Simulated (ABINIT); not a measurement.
## KI (Pm-3m): G0W0 in ABINIT against the exchange cutoff

How does the gap of KI (Pm-3m) converge in the exchange cutoff?

Calculated with ABINIT 10.8.3; LDA and many-body steps on it, plane waves.

### 1. Set-up

Symmetry: Pm-3m, No. 221, cubic system. The conventional cell has a = 4.291 Å, b = 4.291 Å, c = 4.291 Å, α = 90.00°, β = 90.00°, γ = 90.00°. Nearest to K lie 8 I at 3.72 Å. Nearest to I lie 8 K at 3.72 Å. Farther neighbours and most contacts between anions are not listed.

The cell and positions are those that the Materials Project relaxed with its own functionals (PBE, PBE+U or r2SCAN), kept fixed. This is not the form that KI usually takes at ambient conditions. Spin-orbit coupling is left out unless a step names it.

### 2. Screening, 2×2×2 mesh, 40 bands, screening to 106.1 eV

This step: ABINIT 10.8.3; RPA screening on LDA, plane waves, norm-conserving pseudopotentials.

The RPA dielectric matrix is built and inverted for each q.

The input, run.abi:

```
acell 3*1.0 Angstrom
rprim 
  4.291196660000 0.000000000000 0.000000000000
  0.000000000000 4.291196660000 0.000000000000
  0.000000000000 0.000000000000 4.291196660000
ntypat 2
znucl 19 53
natom 2
typat 1 2
xred 
  0.000000000000 0.000000000000 0.000000000000
  0.500000000000 0.500000000000 0.500000000000
pp_dirpath "pseudos"
pseudos "K.upf, I.upf"
ecut 32
ngkpt 2 2 2
nshiftk 1
shiftk 0 0 0
kptopt 1
chksymbreak 0
istwfk *1
occopt 1
irdwfk 1
optdriver 3
nband 40
ecuteps 3.9
inclvkb 2
awtr 1
symchi 1
indata_prefix "in"
outdata_prefix "out"
tmpdata_prefix "tmp"
```

The run is started by

```console
$ OMP_NUM_THREADS=1 mpirun -n 4 abinit run.abi > log
```

The log of the run:

```text
.Version 10.8.3 of ABINIT. v10.8.2 released Aug 2026.

 Symmetries : space group Pm -3 m (#221); Bravais cP (primitive cubic)
[... echo of the input left out ...]
== DATASET  1 ==================================================================
-   mpi_nproc: 4, omp_nthreads: 1 (-1 if OMP is not activated)

--- !DatasetInfo
iteration_state: {dtset: 1, }
dimensions: {natom: 2, nkpt: 4, mband: 40, nsppol: 1, nspinor: 1, nspden: 1, mpw: 4636, }
cutoff_energies: {ecut:  32.0, pawecutdg:  -1.0, }
electrons: {nelect:   1.60000000E+01, charge:   0.00000000E+00, occopt:   1.00000000E+00, tsmear:   1.00000000E-02, }

 SCREENING: Calculation of the susceptibility and dielectric matrices

 Based on a program developped by R.W. Godby, V. Olevano, G. Onida, and L. Reining.
 Incorporated in ABINIT by V. Olevano, G.-M. Rignanese, and M. Torrent.
.Using double precision arithmetic ; gwpc =  8

[... cell and pseudopotentials left out ...]
--------------------------------------------------------------------------------

 ==== K-mesh for the wavefunctions ====
 Number of points in the irreducible wedge :     4
[... list of points left out ...]
 Together with 48 symmetry operations and time-reversal symmetry
 yields     8 points in the full Brillouin Zone.

 ==== Q-mesh for the screening function ====
 Number of points in the irreducible wedge :     4
[... list of points left out ...]
 Together with 48 symmetry operations and time-reversal symmetry
 yields     8 points in the full Brillouin Zone.

 setmesh: FFT mesh size selected  =    27x   27x   27
          total number of points  =        19683

 vcoul_init : cutoff-mode = AUXILIARY_FUNCTION
 q-points for optical limit:   1
     1)      0.000010    0.000020    0.000030

- screening: taking advantage of time-reversal symmetry
- Maximum band index for partially occupied states nbvw = 8
- Remaining bands to be divided among processors   nbcw = 32
- Number of bands treated by each node ~8

 Number of electrons calculated from density =   16.0000; Expected =   16.0000
 average of density, n =  0.030005
 r_s =    1.9964
 omega_plasma =   16.7090 [eV]

 calculating chi0 at frequencies [eV] :
  1    0.000000E+00    0.000000E+00
  2    0.000000E+00    1.670897E+01

--------------------------------------------------------------------------------
  q-point number  1        q = ( 0.000000, 0.000000, 0.000000) [r.l.u.]
--------------------------------------------------------------------------------
[... chi0 elements left out ...]
 For q-point:  0.000010 0.000020 0.000030
  dielectric constant =   4.7922
  dielectric constant without local fields =   5.7419

  Average fulfillment of the sum rule on Im[epsilon] for q-point    1 :     55.87  [%]
[... wings left out ...]
  q-point number  2        q = ( 0.500000, 0.000000, 0.000000) [r.l.u.]
--------------------------------------------------------------------------------
[... chi0 elements left out ...]
  Average fulfillment of the sum rule on Im[epsilon] for q-point    2 :     69.49  [%]

 [... 2 further q-points ...]
```

Elapsed: 3.3 s, on 4 MPI ranks of Arm Neoverse V1, shared host; peak memory 0.44 GiB; 13 s of CPU time.

This step gave:

* ε∞ with local fields, on this mesh, along the program's q direction: 4.792
* the same without local fields: 5.742
* plasma frequency: 16.71 eV
* plane waves in the screening matrix: 179

Local fields lower ε∞ by 17 %. On a Γ-centred mesh this coarse the value itself is usually too large, while a short band sum pulls it down.

### 3. 3.2 Ha

This step: G0W0 on LDA, plane waves, norm-conserving pseudopotentials.

Changes to run.abi since step 2:

```diff
@@ -23,8 +23,17 @@
 irdwfk 1
-optdriver 3
+optdriver 4
 nband 40
+gwcalctyp 0
+ecutsigx 3.2
+symsigma 1
+nkptgw 2
+kptgw 
+  0.5000000000 0.5000000000 0.0000000000
+  0.0000000000 0.0000000000 0.0000000000
+bdgw 
+  6 10
+  6 11
 ecuteps 3.9
-inclvkb 2
-awtr 1
-symchi 1
+irdscr 1
+ppmodel 1
 indata_prefix "in"
```

The log of the run:

```text
.Version 10.8.3 of ABINIT. v10.8.2 released Aug 2026.

 Symmetries : space group Pm -3 m (#221); Bravais cP (primitive cubic)
[... echo of the input left out ...]
== DATASET  1 ==================================================================
-   mpi_nproc: 4, omp_nthreads: 1 (-1 if OMP is not activated)

--- !DatasetInfo
iteration_state: {dtset: 1, }
dimensions: {natom: 2, nkpt: 4, mband: 40, nsppol: 1, nspinor: 1, nspden: 1, mpw: 4636, }
cutoff_energies: {ecut:  32.0, pawecutdg:  -1.0, }
electrons: {nelect:   1.60000000E+01, charge:   0.00000000E+00, occopt:   1.00000000E+00, tsmear:   1.00000000E-02, }

 SIGMA: Calculation of the GW corrections

 Based on a program developped by R.W. Godby, V. Olevano, G. Onida, and L. Reining.
 Incorporated in ABINIT by V. Olevano, G.-M. Rignanese, and M. Torrent.
.Using double precision arithmetic ; gwpc =  8

[... cell and pseudopotentials left out ...]
--------------------------------------------------------------------------------

 ==== K-mesh for the wavefunctions ====
 Number of points in the irreducible wedge :     4
[... list of points left out ...]
 Together with 48 symmetry operations and time-reversal symmetry
 yields     8 points in the full Brillouin Zone.

 ==== Q-mesh for screening function ====
 Number of points in the irreducible wedge :     4
[... list of points left out ...]
 Together with 48 symmetry operations and time-reversal symmetry
 yields     8 points in the full Brillouin Zone.

 vcoul_init : cutoff-mode = AUXILIARY_FUNCTION
 q-points for optical limit:   1
     1)      0.000010    0.000020    0.000030
 setmesh: FFT mesh size selected  =    27x   27x   27
          total number of points  =        19683

 Number of electrons calculated from density =   16.0000; Expected =   16.0000
 average of density, n =  0.030005
 r_s =    1.9964
 omega_plasma =   16.7090 [eV]

 === KS Band Gaps ===
  >>>> For spin  1
   Minimum direct gap =   3.3522 [eV], located at k-point      :   0.0000  0.0000  0.0000
   Fundamental gap    =   2.9838 [eV], Top of valence bands at :   0.5000  0.5000  0.0000
                                       Bottom of conduction at :   0.0000  0.0000  0.0000
 SIGMA fundamental parameters:
 PLASMON POLE MODEL  1
 number of plane-waves for SigmaX                  147
 number of plane-waves for SigmaC and W            147
 number of plane-waves for wavefunctions          4625
 number of bands                                    40
 number of independent spin polarizations            1
 number of spinorial components                      1
 number of k-points in IBZ                           4
 number of q-points in IBZ                           4
 number of symmetry operations                      48
 number of k-points in BZ                            8
 number of q-points in BZ                            8
 number of frequencies for dSigma/dE                 9
 frequency step for dSigma/dE [eV]                0.25
 number of omega for Sigma on real axis              0
 max omega for Sigma on real axis  [eV]           0.00
 zcut for avoiding poles [eV]                     0.10

 EPSILON^-1 parameters (SCR file):
 dimension of the eps^-1 matrix on file            179
 dimension of the eps^-1 matrix used               147
 number of plane-waves for wavefunctions          4625
 number of bands                                    40
 number of q-points in IBZ                           4
 number of frequencies                               2
 number of real frequencies                          1
 number of imag frequencies                          1

 matrix elements of self-energy operator (all in [eV])

 Perturbative Calculation

--- !SelfEnergy_ee
iteration_state: {dtset: 1, }
kpoint     : [   0.500,    0.500,    0.000, ]
spin       : 1
KS_gap     :    3.663
QP_gap     :    5.584
Delta_QP_KS:    1.921
data: !SigmaeeData |
     Band     E0 <VxcDFT>   SigX SigC(E0)      Z dSigC/dE  Sig(E)    E-E0       E
        6  -0.429 -10.326 -13.394   2.188   0.802  -0.247 -11.031  -0.705  -1.134
        7  -0.429 -10.326 -13.394   2.188   0.802  -0.247 -11.031  -0.705  -1.134
        8   1.313 -11.349 -14.305   2.271   0.807  -0.239 -11.902  -0.553   0.760
        9   4.976  -7.412  -2.809  -2.963   0.834  -0.199  -6.044   1.368   6.344
       10   6.804  -8.569  -3.318  -2.994   0.833  -0.201  -6.690   1.879   8.682

--- !SelfEnergy_ee
iteration_state: {dtset: 1, }
kpoint     : [   0.000,    0.000,    0.000, ]
spin       : 1
KS_gap     :    3.352
QP_gap     :    5.314
Delta_QP_KS:    1.962
data: !SigmaeeData |
     Band     E0 <VxcDFT>   SigX SigC(E0)      Z dSigC/dE  Sig(E)    E-E0       E
        6   0.944 -11.106 -14.075   2.240   0.806  -0.241 -11.693  -0.587   0.358
        7   0.944 -11.106 -14.075   2.240   0.806  -0.241 -11.693  -0.587   0.358
        8   0.944 -11.106 -14.075   2.240   0.806  -0.241 -11.693  -0.587   0.358
        9   4.297  -7.545  -2.816  -3.081   0.835  -0.198  -6.170   1.375   5.672
       10   5.876  -7.801  -2.918  -2.968   0.833  -0.201  -6.206   1.595   7.471
       11   5.876  -7.801  -2.918  -2.968   0.833  -0.201  -6.206   1.595   7.471

== END DATASET(S) ==============================================================
================================================================================

 -outvars: echo values of variables after computation  --------
           etotal      0.0000000000E+00
            nband          40
             nkpt           4
          spgroup         221
 [... the other variables as echoed above ...]

 Calculation completed.
```

It took 3.2 s on 4 MPI ranks; peak memory 0.41 GiB.

Numbers from this step:

```
G0W0 gap on the points computed              : 4.912 eV
starting gap on the mesh                     : 2.984 eV
k of the valence top                         : 0.5, 0.5, 0
k of the conduction bottom                   : 0, 0, 0
Z at the valence top                         : 0.807
Z at the conduction bottom                   : 0.835
least direct G0W0 gap on the computed points : 5.314 eV
```

### 4. 6.4 Ha

Changes to run.abi since step 3:

```diff
@@ -26,3 +26,3 @@
 gwcalctyp 0
-ecutsigx 3.2
+ecutsigx 6.4
 symsigma 1
```

The log of the run:

```text
.Version 10.8.3 of ABINIT. v10.8.2 released Aug 2026.

 Symmetries : space group Pm -3 m (#221); Bravais cP (primitive cubic)
[... echo of the input left out ...]
== DATASET  1 ==================================================================
-   mpi_nproc: 4, omp_nthreads: 1 (-1 if OMP is not activated)

--- !DatasetInfo
iteration_state: {dtset: 1, }
dimensions: {natom: 2, nkpt: 4, mband: 40, nsppol: 1, nspinor: 1, nspden: 1, mpw: 4636, }
cutoff_energies: {ecut:  32.0, pawecutdg:  -1.0, }
electrons: {nelect:   1.60000000E+01, charge:   0.00000000E+00, occopt:   1.00000000E+00, tsmear:   1.00000000E-02, }

 SIGMA: Calculation of the GW corrections

 Based on a program developped by R.W. Godby, V. Olevano, G. Onida, and L. Reining.
 Incorporated in ABINIT by V. Olevano, G.-M. Rignanese, and M. Torrent.
.Using double precision arithmetic ; gwpc =  8

[... cell and pseudopotentials left out ...]
--------------------------------------------------------------------------------

 ==== K-mesh for the wavefunctions ====
 Number of points in the irreducible wedge :     4
[... list of points left out ...]
 Together with 48 symmetry operations and time-reversal symmetry
 yields     8 points in the full Brillouin Zone.

 ==== Q-mesh for screening function ====
 Number of points in the irreducible wedge :     4
[... list of points left out ...]
 Together with 48 symmetry operations and time-reversal symmetry
 yields     8 points in the full Brillouin Zone.

 vcoul_init : cutoff-mode = AUXILIARY_FUNCTION
 q-points for optical limit:   1
     1)      0.000010    0.000020    0.000030
 setmesh: FFT mesh size selected  =    30x   30x   30
          total number of points  =        27000

 Number of electrons calculated from density =   16.0000; Expected =   16.0000
[...]
number of omega for Sigma on real axis              0
 max omega for Sigma on real axis  [eV]           0.00
 zcut for avoiding poles [eV]                     0.10

 EPSILON^-1 parameters (SCR file):
 dimension of the eps^-1 matrix on file            179
 dimension of the eps^-1 matrix used               179
 number of plane-waves for wavefunctions          4625
 number of bands                                    40
 number of q-points in IBZ                           4
 number of frequencies                               2
 number of real frequencies                          1
 number of imag frequencies                          1

 matrix elements of self-energy operator (all in [eV])

 Perturbative Calculation

--- !SelfEnergy_ee
iteration_state: {dtset: 1, }
kpoint     : [   0.500,    0.500,    0.000, ]
spin       : 1
KS_gap     :    3.663
QP_gap     :    5.478
Delta_QP_KS:    1.815
data: !SigmaeeData |
     Band     E0 <VxcDFT>   SigX SigC(E0)      Z dSigC/dE  Sig(E)    E-E0       E
        6  -0.429 -10.326 -13.496   2.186   0.801  -0.248 -11.115  -0.789  -1.218
        7  -0.429 -10.326 -13.496   2.186   0.801  -0.248 -11.115  -0.789  -1.218
        8   1.313 -11.349 -14.376   2.268   0.806  -0.240 -11.961  -0.612   0.701
[...]
--- !SelfEnergy_ee
iteration_state: {dtset: 1, }
kpoint     : [   0.000,    0.000,    0.000, ]
spin       : 1
KS_gap     :    3.352
QP_gap     :    5.221
Delta_QP_KS:    1.868
data: !SigmaeeData |
     Band     E0 <VxcDFT>   SigX SigC(E0)      Z dSigC/dE  Sig(E)    E-E0       E
[...]
10   5.876  -7.801  -3.106  -2.962   0.833  -0.201  -6.358   1.443   7.319
       11   5.876  -7.801  -3.106  -2.962   0.833  -0.201  -6.358   1.443   7.319

== END DATASET(S) ==============================================================
================================================================================

 -outvars: echo values of variables after computation  --------
           etotal      0.0000000000E+00
            nband          40
             nkpt           4
          spgroup         221
 [... the other variables as echoed above ...]

 Calculation completed.
```

Wall time 3.5 s (4 MPI ranks); peak memory 0.42 GiB; 13 s of CPU time.

Numbers from this step:

- G0W0 gap on the points computed: 4.807 eV
- starting gap on the mesh: 2.984 eV
- k of the valence top: 0.5, 0.5, 0
- k of the conduction bottom: 0, 0, 0
- Z at the valence top: 0.806
- Z at the conduction bottom: 0.835
- least direct G0W0 gap on the computed points: 5.221 eV

(Continued in part 2 of 2.)

[Paths, hosts, dates, memory and timing lines, banners, echoed tables and standing remarks are left out of the program output.]

[Logs are printed without paths, hosts, clocks, repeated set-up lines and the standing remarks that a program may print on its own settings, such as how far it seeks lower states.]

[Runs of the session that timed out or met a known fault of the program may be left out.]

[Hosts, paths, dates, database ids (printed as entryN), source tags and the programs' standing remarks are cut or masked in the printed files.]

[G0W0 gaps are taken among the corrected bands and points alone; a level outside them can change the order at an edge.]

[Where the unnamed code stands beside ABINIT at settings called matched, ABINIT's density can come from a denser mesh and the files from another edition; pairs whose starting gaps differed by over 0.03 eV were left out, so agreement reads better than it is.]
